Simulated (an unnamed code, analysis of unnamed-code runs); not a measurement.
# Migration in LaScO3 (Pnma): V_O hop (2.9 Å), charge 0, part 5 of 5

How high is the barrier when O changes place in LaScO3 (Pnma)? The case: V_O hop (2.9 Å), charge 0, in a cell of 40 host atoms with 1 O taken out.

unnamed code; plane-wave PAW DFT, PBE; nudged elastic band between two relaxed defect structures.

So far, barrier forward (eV): step 4 (nudged elastic band, charge 0) 1.49; step 6 (saddle search from image 1) 1.49.

## Step 7: Band with another choice: wide smearing

A wide smearing tests how much the barrier leans on the occupations.

This step: plane-wave PAW DFT, PBE; nudged elastic band between two relaxed defect structures.

The input, q0.try0/input.yaml:

```yaml
crystal:
  lattice:
    - [0.0, 8.14383348, 5.69789441]
    - [5.83496955, 0.0, 5.69789441]
    - [5.83496955, 8.14383348, 0.0]
  atoms:
    - { symbol: La, position: [0.15823046, 0.86374421, 0.0919072] }
    - { symbol: La, position: [0.65824237, 0.35725112, 0.59144023] }
    - { symbol: La, position: [0.35375123, 0.15399242, 0.39183822] }
    - { symbol: La, position: [0.8580724, 0.64969669, 0.89562792] }
    - { symbol: La, position: [0.13685925, 0.34279776, 0.11276254] }
    - { symbol: La, position: [0.64039811, 0.85576042, 0.60961008] }
    - { symbol: La, position: [0.35053391, 0.63564666, 0.40659388] }
    - { symbol: La, position: [0.84364685, 0.14255275, 0.89957798] }
    - { symbol: Sc, position: [0.25151741, 0.74688401, 0.75157133] }
    - { symbol: Sc, position: [0.74902667, 0.25025365, 0.24763043] }
    - { symbol: Sc, position: [0.24480163, 0.24937875, 0.7503612] }
    - { symbol: Sc, position: [0.75178263, 0.75159254, 0.25002518] }
    - { symbol: Sc, position: [-4.726e-05, 0.50369817, 0.49790858] }
    - { symbol: Sc, position: [0.49992397, -0.00506868, 0.00475255] }
    - { symbol: Sc, position: [0.00288938, -0.00283528, 0.50069079] }
    - { symbol: Sc, position: [0.49873236, 0.49986257, -0.00171465] }
    - { symbol: O, position: [0.30435538, 0.59091243, 0.94588051] }
    - { symbol: O, position: [0.81433948, 0.09509616, 0.43578489] }
    - { symbol: O, position: [0.09258782, 0.30764546, 0.65773513] }
    - { symbol: O, position: [0.59266939, 0.80694111, 0.15681556] }
    - { symbol: O, position: [0.90849697, 0.69559738, 0.34131223] }
    - { symbol: O, position: [0.19520287, 0.9038729, 0.55547178] }
    - { symbol: O, position: [0.69462943, 0.40461006, 0.0549153] }
    - { symbol: O, position: [0.17894858, 0.52059879, 0.77360203] }
    - { symbol: O, position: [0.67453515, 0.02839917, 0.26945446] }
    - { symbol: O, position: [0.03153672, 0.17762205, 0.0282954] }
    - { symbol: O, position: [0.52683283, 0.67215001, 0.52565093] }
    - { symbol: O, position: [0.28208973, 0.51461435, 0.28031022] }
    - { symbol: O, position: [0.77172807, 0.02938935, 0.77121401] }
    - { symbol: O, position: [0.02955689, 0.27151921, 0.42763476] }
    - { symbol: O, position: [0.52160047, 0.7730973, 0.92817361] }
    - { symbol: O, position: [0.3215124, 0.97279864, 0.72854774] }
    - { symbol: O, position: [0.82205627, 0.47835171, 0.222862] }
    - { symbol: O, position: [0.47900454, 0.32219405, 0.47932208] }
    - { symbol: O, position: [0.96953699, 0.82687947, 0.96827728] }
    - { symbol: O, position: [0.22230273, 0.98807009, 0.21748603] }
    - { symbol: O, position: [0.72443876, 0.47562065, 0.72224349] }
    - { symbol: O, position: [0.47818598, 0.22305248, 0.07021196] }
    - { symbol: O, position: [0.98196314, 0.72217333, 0.57438033] }
basis:
  ecutwfc: 420
  xc_grid: 2
hamiltonian:
  xc: pbe
kpoints:
  mp_grid: { grid: [1, 1, 1], shift: [0.25, 0.25, 0.25] }
scf:
  occupations: { method: gaussian, width: 0.2 }
  max_iter: 80
output:
  forces: true
neb:
  images: 3
  f_tol: 0.03
  climbing: true
  initial_path: idpp
  max_iterations: 30
  order_check: false
  final_atoms:
    - { symbol: La, position: [0.15600583, 0.85730727, 0.09185849] }
    - { symbol: La, position: [0.65369034, 0.35781479, 0.59465003] }
[... 2 atom lines left out ...]
    - { symbol: La, position: [0.13981987, 0.35107372, 0.10592588] }
[... 5 atom lines left out ...]
    - { symbol: Sc, position: [0.25085925, 0.24823003, 0.74949055] }
[... 2 atom lines left out ...]
    - { symbol: Sc, position: [0.50394479, 0.00248562, -0.00248508] }
    - { symbol: Sc, position: [-0.00043087, -0.00085234, 0.50366542] }
[... 4 atom lines left out ...]
    - { symbol: O, position: [0.59157651, 0.80826914, 0.15767328] }
[... 5 atom lines left out ...]
    - { symbol: O, position: [0.028612, 0.17145089, 0.02779113] }
[... 2 atom lines left out ...]
    - { symbol: O, position: [0.77511494, 0.01787774, 0.77449941] }
[... 1 atom line left out ...]
    - { symbol: O, position: [0.5156854, 0.7772342, 0.92961223] }
    - { symbol: O, position: [0.32480389, 0.97150501, 0.7298972] }
[... 3 atom lines left out ...]
    - { symbol: O, position: [0.40520258, 1.19066832, -0.15414577] }
[... 1 atom line left out ...]
    - { symbol: O, position: [0.4851842, 0.22264182, 0.06925528] }
    - { symbol: O, position: [0.98377406, 0.72241723, 0.57052297] }
```

Run with:

```console
dft run input.yaml --threads 4 --pin off --max-ram 7536MiB --backend cpu --events-out ev --progress --plain --runs-dir out
```

Numbers of over 12 decimals in the logs are rounded to 6 here.

Output:

```text
[...]
parallel-image band execution: 3 concurrent image workers
NEB image 0
Crystal: 39 atoms, lattice volume = 541.517 Å³
Basis set: ecut = 420 eV, 10651 PW (Γ), exchange–correlation on 144×120×144 points (8 copies of the dense FFT grid, shifted against one another)
Bands: 196, of which v1, the nominal top of the filled ones, is band 157 counted from 1 (156 counted from 0)
Symmetry: 1 space group operations
k-points: 1
[...]
SCF iter   1: F=—  HF=-80215.231968 eV  |F-HF|=—  |Δ(HF+E_count)|=         —  Δρ=4.40e-3  dr2=2.15e-1  ethr=1.77e-3  ⟨swp⟩=5.0  Hψ=721  notcnv=0
[...]
SCF iter   9: F=-80215.177585 eV  HF=-80215.177585 eV  |F-HF|=5.82e-11  |Δ(HF+E_count)|=   9.85e-8  Δρ=1.75e-6  dr2=2.14e-8  ethr=3.18e-11  ⟨swp⟩=5.0  Hψ=672  notcnv=0
SCF 1 converged in 9 iterations: F = -80215.177585 eV  dr2 = 2.14e-8
[...]
NEB image 4
[...]
SCF 2 converged in 9 iterations: F = -80215.495181 eV  dr2 = 2.42e-8
[...]
NEB end point (image 0): max|allowed force component| = 1.120e-2 eV/Å (the criterion of neb.relax_end_points is 1.000e-2)
NEB end point (image 4): max|allowed force component| = 1.195e-2 eV/Å (the criterion of neb.relax_end_points is 1.000e-2)
NEB image 1
[...]
SCF 3 converged in 10 iterations: F = -80213.811611 eV  dr2 = 4.95e-8
NEB image 2
[...]
4    3.6045     -0.317596                                 —
  climbing-image geometry (image 2):
  cell:  # Å, volume = 541.5167 Å³
    - [0.0, 8.14383348, 5.69789441]
    - [5.83496955, 0.0, 5.69789441]
    - [5.83496955, 8.14383348, 0.0]
  atoms:
    - { symbol: La, position: [0.143558, 0.864640, 0.092673] }
    - { symbol: La, position: [0.674227, 0.356400, 0.583247] }
    - { symbol: La, position: [0.357840, 0.159084, 0.390846] }
    - { symbol: La, position: [0.855503, 0.649704, 0.900080] }
    - { symbol: La, position: [0.134789, 0.382425, 0.117266] }
    - { symbol: La, position: [0.643280, 0.850766, 0.606040] }
    - { symbol: La, position: [0.361053, 0.626458, 0.398389] }
    - { symbol: La, position: [0.845769, 0.148005, 0.903498] }
    - { symbol: Sc, position: [0.256318, 0.750927, 0.742584] }
    - { symbol: Sc, position: [0.753166, 0.244652, 0.250810] }
    - { symbol: Sc, position: [0.242774, 0.246762, 0.761397] }
    - { symbol: Sc, position: [0.743878, 0.753838, 0.251737] }
    - { symbol: Sc, position: [0.003538, 0.504018, 0.501618] }
    - { symbol: Sc, position: [0.498474, 0.005113, -0.004123] }
    - { symbol: Sc, position: [-0.001126, -0.005167, 0.513937] }
    - { symbol: Sc, position: [0.503942, 0.506096, -0.003545] }
    - { symbol: O, position: [0.317034, 0.608642, 0.932906] }
    - { symbol: O, position: [0.827854, 0.084605, 0.426598] }
    - { symbol: O, position: [0.099212, 0.312594, 0.652967] }
    - { symbol: O, position: [0.598543, 0.805995, 0.152253] }
    - { symbol: O, position: [0.910884, 0.680056, 0.339682] }
    - { symbol: O, position: [0.206462, 0.900221, 0.544056] }
    - { symbol: O, position: [0.681318, 0.411644, 0.068504] }
    - { symbol: O, position: [0.177905, 0.511888, 0.788375] }
[...]
- { symbol: O, position: [0.253137, 1.096226, 0.057683] }
    - { symbol: O, position: [0.729986, 0.471523, 0.723041] }
    - { symbol: O, position: [0.478906, 0.226776, 0.070064] }
    - { symbol: O, position: [0.990246, 0.722273, 0.568872] }
[key lines of the parts left out:]
SCF converged after 6 iterations
Free energy (F): -80213.691620 eV
Fermi energy:    13.169185 eV
```

It took 4.6 min on 4 threads of Arm Neoverse V1, shared host; peak memory 2.5 GiB.

The run converged with other settings, drawn as a test and not checked for convergence; the results below rest on the first set.

What was changed: wide smearing.

Its highest image lies 1.49 eV above the start; the sound band gave 1.49 eV.

Here the change did no harm: 1.486 eV against the band's 1.491 eV.

## Step 8: Summary of results

| Item | Value |
| --- | --- |
| barrier forward | 1.49 eV |
| barrier backward | 1.81 eV |
| end less start | -0.32 eV |
| hop length | 2.86 Å |
| band iterations, as the log counts them | 11 |
| saddle search from image 1 | 1.49 eV |

The top of the band lies 1.49 eV above the start and 1.81 eV above the end. The ends differ by 0.32 eV, so they aren't like places or like states; the smaller barrier is only the way out of the higher one. With an assumed prefactor of 1e13 per second it gives one hop a second along this one path at about 580 K; whether such hops link up through the crystal wasn't checked. At the top O36 stands 1.95 Å from its nearest Sc, 0.14 Å closer than at the start. Limits: one k-point off the zone centre stands for the whole zone; periodic copies of the defect are only 8.2 Å apart; spin–orbit coupling, which can matter with heavy atoms, is left out.

[Logs are printed without paths, hosts, clocks, repeated set-up lines and the standing remarks that a program may print on its own settings, such as how far it seeks lower states.]

[Hosts, paths, dates, database ids (printed as entryN), source tags and the programs' standing remarks are cut or masked in the printed files.]
